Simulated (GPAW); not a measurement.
**Local fields in the dielectric function of Sr2TaGaO6 (I4/m)**

Wanted: the dielectric function of Sr2TaGaO6 (I4/m), with cost.

Program: GPAW 26.7.0. Level of theory: LDA and many-body steps on it, plane waves. Results are calculated unless marked as measured.

This is a report of a sequence of runs, with most program output left out.

### 1. The starting structure

It takes space group I4/m (No. 87, tetragonal). Conventional cell: a = 5.575 Å, b = 5.575 Å, c = 7.895 Å, α = 90.00°, β = 90.00°, γ = 90.00°. Sr has 12 O at 2.70 to 2.89 Å nearest. Nearest to Ta lie 6 O at 1.97 to 1.98 Å. Nearest to Ga lie 6 O at 1.97 to 1.98 Å. O has 1 Ga at 1.97 Å and 1 Ta at 1.97 Å and 4 Sr at 2.79 Å nearest. Nearest to O lie 1 Ga at 1.98 Å and 1 Ta at 1.98 Å and 4 Sr at 2.70 to 2.89 Å. Farther neighbours and most contacts between anions are not listed.

As a file:

```xyz
10
Lattice="-2.7877 2.7877 3.9474 2.7877 -2.7877 3.9474 2.7877 2.7877 -3.9474" Properties=species:S:1:pos:R:3 pbc="T T T"
Sr    0.0000    2.7877    1.9737
Sr    2.7877    0.0000    1.9737
Ta    0.0000    0.0000    3.9474
Ga    0.0000    0.0000    0.0000
O     0.0000    0.0000    1.9729
O     0.0000    0.0000    5.9220
O     1.4892    1.2974    0.0000
O     1.4903   -1.2985    3.9474
O     1.2985    1.4903    3.9474
O     1.2974    4.0862    0.0000
```

The cell and positions come from the Crystallography Open Database and are kept as given unless a step says otherwise. Spin-orbit coupling is left out unless a step names it.

### 2. Empty states on the mesh, 6×6×6 mesh, 163 bands

This step: GPAW 26.7.0; DFT, LDA, plane waves, PAW.

The sums over transitions need many empty states on a uniform mesh; this step solves for them.

File run.py:

```python
import json
import numpy as np
from gpaw.mpi import world
from gpaw import GPAW

calc = GPAW('gs.gpw').fixed_density(kpts={'size': (6, 6, 6), 'gamma': True},
    nbands=190,
    convergence={'bands': 163},
    txt='nscf.txt')
calc.write('full.gpw', mode='all')
res = {}
kpts = calc.get_ibz_k_points()
res['kpts'] = kpts
res['eigenvalues'] = [calc.get_eigenvalues(kpt=k) for k in range(len(kpts))]
res['n_electrons'] = calc.get_number_of_electrons()

if world.rank == 0:
    with open('result.json', 'w') as f:
        json.dump(res, f, default=lambda x: x.tolist())
```

The run is started by

```bash
$ mpirun -n 4 gpaw python run.py
```

Elapsed: 3.5 min, on 4 MPI ranks of Arm Neoverse V1, shared host; peak memory 1.6 GiB.

Numbers from this step:

```yaml
gap: 3.940 eV
k_of_the_valence_top: 0, 0, 0
k_of_the_conduction_bottom: 0, 0, 0
least_direct_gap: 3.940 eV
k_points_computed: 36
lowest_point_of_the_top_converged_band_above_the_valence_top: 50.5150 eV
```

On this mesh the gap is 3.940 eV.

### 3. RPA response

The response function is computed on a frequency grid, with local fields up to the given cutoff.

This step: linear response, RPA, on LDA, plane waves, PAW.

File run.py:

```python
import json
import numpy as np
from gpaw.mpi import world
from gpaw.response.df import DielectricFunction

df = DielectricFunction('full.gpw',
    ecut=50,
    nbands=163,
    eta=0.2,
    frequencies={'type': 'nonlinear', 'domega0': 0.05, 'omega2': 10.0},
    intraband=False,
    txt='df.txt')
res = {'optical': {}, 'eels': []}
for d in 'xz':
    y0, y = df.get_dielectric_function(direction=d, xc='RPA', filename=None)
    res['optical'][d] = [y0.real, y0.imag, y.real, y.imag]
res['w'] = df.get_frequencies()
for q_c in [[0.1666666667, 0, 0], [0.5, 0, 0], [0.8333333333, 0, 0], [1.1666666667, 0, 0]]:
    res['eels'].append(df.get_eels_spectrum(q_c=q_c, xc='RPA', filename=None))

if world.rank == 0:
    with open('result.json', 'w') as f:
        json.dump(res, f, default=lambda x: x.tolist())
```

The run is started by

```bash
$ mpirun -n 4 gpaw python run.py
```

Run time: 5.4 min. Hardware: 4 MPI ranks; peak memory 2.5 GiB; 22 min of CPU time.

This step gave:

```
ε at zero frequency           : 4.231
the same without local fields : 4.590
```

The static value is 4.23.

The ε₂ has structure finer than the step of the table below, so its rows give means over 1 eV, whole bins alone (the curve runs from 0 to 39.8 eV). Peaks (eV: height): xx, no local fields 5.6: 5.12, 7.0: 4.55, 7.8: 4.46, 23.2: 3.03; xx, local fields 5.6: 4.11, 7.0: 5.22; zz, no local fields 5.6: 5.19, 7.0: 4.79, 23.2: 3.07, 38.4: 1.03; zz, local fields 5.6: 4.13, 7.0: 5.45.

RPA, broadening 0.2 eV. Table of ε₂ by photon energy; means over each step:

| photon energy (eV) | xx, no local fields | xx, local fields | zz, no local fields | zz, local fields |
| --- | --- | --- | --- | --- |
| 1 | 0.0264 | 0.0219 | 0.0266 | 0.0221 |
| 2 | 0.0640 | 0.0521 | 0.0644 | 0.0525 |
| 3 | 0.146 | 0.114 | 0.147 | 0.114 |
| 4 | 0.654 | 0.435 | 0.659 | 0.440 |
| 5 | 3.98 | 2.65 | 3.99 | 2.66 |
| 6 | 3.89 | 3.51 | 3.91 | 3.50 |
| 7 | 4.18 | 4.62 | 4.30 | 4.75 |
| 8 | 4.19 | 4.25 | 4.19 | 4.27 |
| 9 | 3.76 | 3.54 | 3.71 | 3.49 |
| 10 | 3.87 | 3.60 | 3.87 | 3.60 |
| 11 | 3.52 | 3.36 | 3.57 | 3.40 |
| 12 | 2.53 | 2.56 | 2.56 | 2.58 |
| 13 | 1.88 | 1.90 | 1.92 | 1.93 |
| 14 | 1.67 | 1.64 | 1.69 | 1.67 |
| 15 | 1.36 | 1.26 | 1.37 | 1.27 |
| 16 | 1.44 | 1.30 | 1.45 | 1.31 |
| 17 | 1.32 | 1.19 | 1.31 | 1.19 |
| 18 | 1.43 | 1.29 | 1.41 | 1.27 |
| 19 | 1.45 | 1.18 | 1.43 | 1.17 |
| 20 | 1.55 | 1.11 | 1.48 | 1.08 |
| 21 | 1.87 | 1.07 | 1.79 | 1.06 |
| 22 | 2.66 | 1.04 | 2.66 | 1.04 |
| 23 | 2.87 | 1.08 | 2.92 | 1.08 |
| 24 | 1.76 | 1.20 | 1.82 | 1.22 |
| 25 | 0.915 | 1.23 | 0.940 | 1.25 |
| 26 | 0.633 | 1.13 | 0.637 | 1.14 |
| 27 | 0.549 | 1.13 | 0.538 | 1.12 |
| 28 | 0.459 | 0.931 | 0.447 | 0.925 |
| 29 | 0.400 | 0.703 | 0.394 | 0.702 |
| 30 | 0.374 | 0.557 | 0.366 | 0.539 |
| 31 | 0.318 | 0.489 | 0.316 | 0.476 |
| 32 | 0.303 | 0.450 | 0.297 | 0.444 |
| 33 | 0.256 | 0.383 | 0.254 | 0.384 |
| 34 | 0.224 | 0.293 | 0.226 | 0.302 |
| 35 | 0.217 | 0.270 | 0.222 | 0.277 |
| 36 | 0.239 | 0.261 | 0.246 | 0.269 |
| 37 | 0.294 | 0.247 | 0.306 | 0.257 |
| 38 | 0.783 | 0.268 | 0.777 | 0.264 |
| 39 | 0.685 | 0.311 | 0.701 | 0.303 |

Optical limit, local fields. The loss function by energy loss; read off at these points:

| energy loss (eV) | xx | zz |
| --- | --- | --- |
| 0.0 | 0 | 0 |
| 2.0 | 0.00257 | 0.00257 |
| 4.0 | 0.0101 | 0.0102 |
| 6.0 | 0.105 | 0.108 |
| 8.0 | 0.182 | 0.187 |
| 10.0 | 0.242 | 0.237 |
| 12.0 | 0.406 | 0.407 |
| 14.0 | 0.547 | 0.539 |
| 14.8 | 0.719 | 0.714 |
| 16.0 | 0.557 | 0.556 |
| 18.0 | 0.564 | 0.579 |
| 20.0 | 0.572 | 0.569 |
| 22.0 | 0.598 | 0.584 |
| 24.0 | 0.574 | 0.536 |
| 26.0 | 0.724 | 0.744 |
| 28.0 | 1.05 | 1.06 |
| 29.6 | 1.45 | 1.51 |
| 30.0 | 1.36 | 1.40 |
| 32.0 | 1.17 | 1.15 |
| 34.0 | 0.866 | 0.871 |
| 36.0 | 0.587 | 0.596 |
| 38.0 | 0.457 | 0.461 |

The -Im 1/eps(q) has structure finer than the step of the table below, so its rows give means over 2 eV, whole bins alone (the curve runs from 0 to 39.8 eV). Peaks (eV: height): q = 0.230 1/A 29.6: 1.48; q = 0.690 1/A 29.4: 1.35; q = 1.150 1/A 29.4: 1.01; q = 1.610 1/A 19.0: 0.362, 28.8: 0.691.

RPA, local fields; q along the first reciprocal vector. -Im 1/eps(q) against energy loss; means over each step:

| energy loss (eV) | q = 0.230 1/A | q = 0.690 1/A | q = 1.150 1/A | q = 1.610 1/A |
| --- | --- | --- | --- | --- |
| 2 | 0.00253 | 0.00190 | 0.00132 | 8.9e-4 |
| 4 | 0.0131 | 0.00770 | 0.00513 | 0.00355 |
| 6 | 0.0907 | 0.0593 | 0.0319 | 0.0202 |
| 8 | 0.176 | 0.138 | 0.0881 | 0.0526 |
| 10 | 0.229 | 0.198 | 0.164 | 0.119 |
| 12 | 0.365 | 0.296 | 0.205 | 0.128 |
| 14 | 0.571 | 0.398 | 0.209 | 0.109 |
| 16 | 0.609 | 0.500 | 0.310 | 0.154 |
| 18 | 0.602 | 0.553 | 0.457 | 0.299 |
| 20 | 0.645 | 0.567 | 0.411 | 0.314 |
| 22 | 0.606 | 0.537 | 0.418 | 0.278 |
| 24 | 0.575 | 0.499 | 0.439 | 0.353 |
| 26 | 0.702 | 0.612 | 0.542 | 0.441 |
| 28 | 1.06 | 1.04 | 0.868 | 0.637 |
| 30 | 1.39 | 1.27 | 0.935 | 0.644 |
| 32 | 1.25 | 1.10 | 0.825 | 0.605 |
| 34 | 0.941 | 0.860 | 0.707 | 0.554 |
| 36 | 0.586 | 0.619 | 0.625 | 0.533 |
| 38 | 0.466 | 0.527 | 0.588 | 0.589 |

### 4. ALDA response

This step: linear response, ALDA, on LDA, plane waves, PAW.

run.py, as its differences from that of step 3:

```diff
@@ -14,7 +14,7 @@
 for d in 'xz':
-    y0, y = df.get_dielectric_function(direction=d, xc='RPA', filename=None)
+    y0, y = df.get_dielectric_function(direction=d, xc='ALDA', filename=None)
     res['optical'][d] = [y0.real, y0.imag, y.real, y.imag]
 res['w'] = df.get_frequencies()
-for q_c in [[0.1666666667, 0, 0], [0.5, 0, 0], [0.8333333333, 0, 0], [1.1666666667, 0, 0]]:
-    res['eels'].append(df.get_eels_spectrum(q_c=q_c, xc='RPA', filename=None))
+for q_c in [[0.8333333333, 0, 0]]:
+    res['eels'].append(df.get_eels_spectrum(q_c=q_c, xc='ALDA', filename=None))
```

The run is started by

```bash
$ mpirun -n 4 gpaw python run.py
```

Elapsed: 2.3 min, on 4 MPI ranks; peak memory 2.5 GiB; 9 min of CPU time.

This step gave:

| Property | Result |
| --- | --- |
| ε at zero frequency | 4.299 |
| the same without local fields | 4.590 |

The static value is 4.30.

### 5. RPA response, local-field cutoff (6×6×6 mesh, 163 bands, screening to 5 eV, broadening 0.2 eV)

This step: linear response, RPA, on LDA, plane waves, PAW.

run.py, as its differences from that of step 4:

```diff
@@ -6,3 +6,3 @@
 df = DielectricFunction('full.gpw',
-    ecut=50,
+    ecut=5,
     nbands=163,
@@ -14,3 +14,3 @@
 for d in 'xz':
-    y0, y = df.get_dielectric_function(direction=d, xc='ALDA', filename=None)
+    y0, y = df.get_dielectric_function(direction=d, xc='RPA', filename=None)
     res['optical'][d] = [y0.real, y0.imag, y.real, y.imag]
@@ -18,3 +18,3 @@
 for q_c in [[0.8333333333, 0, 0]]:
-    res['eels'].append(df.get_eels_spectrum(q_c=q_c, xc='ALDA', filename=None))
+    res['eels'].append(df.get_eels_spectrum(q_c=q_c, xc='RPA', filename=None))
```

The run is started by

```bash
$ mpirun -n 4 gpaw python run.py
```

Elapsed: 1.9 min, on 4 MPI ranks; peak memory 2 GiB; 7.7 min of CPU time.

Numbers from this step:

| Quantity | Value |
| --- | --- |
| ε at zero frequency | 4.590 |
| the same without local fields | 4.590 |

The static value is 4.59.

The ε₂ has structure finer than the step of the table below, so its rows give means over 2 eV, whole bins alone (the curve runs from 0 to 39.8 eV). Peaks (eV: height): xx, no local fields 5.6: 5.12, 7.0: 4.55, 7.8: 4.46, 23.2: 3.03; xx, local fields 5.6: 5.12, 7.0: 4.55, 7.8: 4.46, 23.2: 3.03; zz, no local fields 5.6: 5.19, 7.0: 4.79, 23.2: 3.07, 38.4: 1.03; zz, local fields 5.6: 5.19, 7.0: 4.79, 23.2: 3.07, 38.4: 1.03.

RPA, broadening 0.2 eV. The ε₂ by photon energy; means over each step:

| photon energy (eV) | xx, no local fields | xx, local fields | zz, no local fields | zz, local fields |
| --- | --- | --- | --- | --- |
| 2 | 0.0685 | 0.0685 | 0.0689 | 0.0689 |
| 4 | 1.15 | 1.15 | 1.14 | 1.14 |
| 6 | 4.22 | 4.22 | 4.27 | 4.27 |
| 8 | 4.04 | 4.04 | 4.05 | 4.05 |
| 10 | 3.83 | 3.83 | 3.82 | 3.82 |
| 12 | 2.61 | 2.61 | 2.66 | 2.66 |
| 14 | 1.60 | 1.60 | 1.62 | 1.62 |
| 16 | 1.40 | 1.40 | 1.40 | 1.40 |
| 18 | 1.41 | 1.41 | 1.40 | 1.40 |
| 20 | 1.56 | 1.56 | 1.49 | 1.49 |
| 22 | 2.55 | 2.55 | 2.53 | 2.53 |
| 24 | 1.86 | 1.86 | 1.91 | 1.91 |
| 26 | 0.656 | 0.656 | 0.658 | 0.658 |
| 28 | 0.465 | 0.465 | 0.454 | 0.454 |
| 30 | 0.366 | 0.366 | 0.361 | 0.361 |
| 32 | 0.296 | 0.296 | 0.291 | 0.291 |
| 34 | 0.227 | 0.227 | 0.228 | 0.228 |
| 36 | 0.240 | 0.240 | 0.248 | 0.248 |
| 38 | 0.689 | 0.689 | 0.691 | 0.691 |

### 6. RPA response, fewer bands (6×6×6 mesh, 41 bands, screening to 50 eV, broadening 0.2 eV)

run.py, as its differences from that of step 5:

```diff
@@ -6,4 +6,4 @@
 df = DielectricFunction('full.gpw',
-    ecut=5,
-    nbands=163,
+    ecut=50,
+    nbands=41,
     eta=0.2,
@@ -17,3 +17,3 @@
 res['w'] = df.get_frequencies()
-for q_c in [[0.8333333333, 0, 0]]:
+for q_c in []:
     res['eels'].append(df.get_eels_spectrum(q_c=q_c, xc='RPA', filename=None))
```

The run is started by

```bash
$ mpirun -n 4 gpaw python run.py
```

Run time: 8.6 s. Hardware: 4 MPI ranks; peak memory 2 GiB.

Numbers from this step:

| Quantity | Value |
| --- | --- |
| ε at zero frequency | 2.479 |
| the same without local fields | 2.698 |

### 7. RPA response, scissors (6×6×6 mesh, 163 bands, screening to 50 eV, broadening 0.2 eV)

run.py, as its differences from that of step 6:

```diff
@@ -7,3 +7,3 @@
     ecut=50,
-    nbands=41,
+    nbands=163,
     eta=0.2,
@@ -11,2 +11,3 @@
     intraband=False,
+    eshift=1.5,
     txt='df.txt')
```

The run is started by

```bash
$ mpirun -n 4 gpaw python run.py
```

It took 40 s on 4 MPI ranks; peak memory 2.5 GiB.

This step gave:

```
ε at zero frequency           : 3.776
the same without local fields : 4.058
```

The static value is 3.78.

The ε₂ has structure finer than the step of the table below, so its rows give means over 2 eV, whole bins alone (the curve runs from 0 to 39.8 eV). Peaks (eV: height): xx, no local fields 7.0: 5.21, 8.6: 4.47, 9.4: 4.46, 24.6: 3.05; xx, local fields 7.2: 4.17, 8.6: 5.23; zz, no local fields 7.0: 5.23, 8.6: 4.65, 24.6: 3.07; zz, local fields 7.2: 4.22, 8.6: 5.42.

RPA, broadening 0.2 eV. Table of ε₂ by photon energy; means over each step:

| photon energy (eV) | xx, no local fields | xx, local fields | zz, no local fields | zz, local fields |
| --- | --- | --- | --- | --- |
| 2 | 0.0313 | 0.0265 | 0.0315 | 0.0267 |
| 4 | 0.114 | 0.0910 | 0.115 | 0.0917 |
| 6 | 2.32 | 1.54 | 2.33 | 1.55 |
| 8 | 4.03 | 4.10 | 4.11 | 4.16 |
| 10 | 3.98 | 3.92 | 3.95 | 3.90 |
| 12 | 3.70 | 3.49 | 3.72 | 3.51 |
| 14 | 2.21 | 2.24 | 2.23 | 2.27 |
| 16 | 1.52 | 1.46 | 1.53 | 1.48 |
| 18 | 1.38 | 1.25 | 1.38 | 1.26 |
| 20 | 1.44 | 1.24 | 1.42 | 1.23 |
| 22 | 1.71 | 1.09 | 1.63 | 1.07 |
| 24 | 2.77 | 1.06 | 2.79 | 1.06 |
| 26 | 1.34 | 1.22 | 1.38 | 1.24 |
| 28 | 0.591 | 1.13 | 0.588 | 1.13 |
| 30 | 0.430 | 0.824 | 0.420 | 0.821 |
| 32 | 0.346 | 0.529 | 0.341 | 0.512 |
| 34 | 0.280 | 0.422 | 0.275 | 0.420 |
| 36 | 0.221 | 0.285 | 0.224 | 0.293 |
| 38 | 0.267 | 0.257 | 0.276 | 0.266 |

### 8. RPA response, q off the mesh (6×6×6 mesh, 163 bands, screening to 30 eV, broadening 0.2 eV)

run.py, as its differences from that of step 7:

```diff
@@ -6,3 +6,3 @@
 df = DielectricFunction('full.gpw',
-    ecut=50,
+    ecut=30,
     nbands=163,
@@ -11,3 +11,2 @@
     intraband=False,
-    eshift=1.5,
     txt='df.txt')
@@ -18,3 +17,3 @@
 res['w'] = df.get_frequencies()
-for q_c in []:
+for q_c in [[0.137, 0, 0]]:
     res['eels'].append(df.get_eels_spectrum(q_c=q_c, xc='RPA', filename=None))
```

The run is started by

```bash
$ mpirun -n 4 gpaw python run.py
```

The job ended after 50 s (4 MPI ranks; peak memory 2.1 GiB).

The run stopped with an error after 50 s.

The program's words: ValueError: Requested k-point is not on the grid. Please check that your q-points of interest are commensurate with the k-point grid.

The fault put into this input: q off the mesh.

### 9. The runs together

Times are wall times on 4 MPI ranks of Arm Neoverse V1, shared host, good to a factor of about two.

| run | ε(0) | without local fields | time |
| --- | --- | --- | --- |
| RPA response | 4.23 | 4.59 | 5.4 min |
| ALDA response | 4.30 | 4.59 | 2.3 min |
| RPA response, local-field cutoff (6×6×6 mesh, 163 bands, screening to 5 eV, broadening 0.2 eV) | 4.59 | 4.59 | 1.9 min |
| RPA response, fewer bands (6×6×6 mesh, 41 bands, screening to 50 eV, broadening 0.2 eV) | 2.48 | 2.70 | 8.6 s |
| RPA response, scissors (6×6×6 mesh, 163 bands, screening to 50 eV, broadening 0.2 eV) | 3.78 | 4.06 | 40 s |

### 10. Summary of results

```yaml
rpa_response: ε(0) 4.23
alda_response: ε(0) 4.30
rpa_response_local_field_cutoff_6x6x6_mesh_163_bands_screening_to_5_ev_broadening_0p2_ev: ε(0) 4.59
rpa_response_fewer_bands_6x6x6_mesh_41_bands_screening_to_50_ev_broadening_0p2_ev: ε(0) 2.48
rpa_response_scissors_6x6x6_mesh_163_bands_screening_to_50_ev_broadening_0p2_ev: ε(0) 3.78
```

In the optical limit the electronic ε(0) is 4.23, against 4.59 without local fields. ALDA response: ε(0) = 4.30. RPA response, local-field cutoff (6×6×6 mesh, 163 bands, screening to 5 eV, broadening 0.2 eV): ε(0) = 4.59. RPA response, fewer bands (6×6×6 mesh, 41 bands, screening to 50 eV, broadening 0.2 eV): ε(0) = 2.48. RPA response, scissors (6×6×6 mesh, 163 bands, screening to 50 eV, broadening 0.2 eV): ε(0) = 3.78. ε(0) converges slowly with a Γ-centred mesh, and this one is not shown settled. Unless a shift is named, the levels are those of the density functional, and only a kernel with a long-range part can bind an exciton.

[Paths, hosts, dates, memory and timing lines, banners, echoed tables and standing remarks are left out of the program output.]

[Logs are printed without paths, hosts, clocks, repeated set-up lines and the standing remarks that a program may print on its own settings, such as how far it seeks lower states.]

[Runs of the session that timed out or met a known fault of the program may be left out.]

[Hosts, paths, dates, database ids (printed as entryN), source tags and the programs' standing remarks are cut or masked in the printed files.]
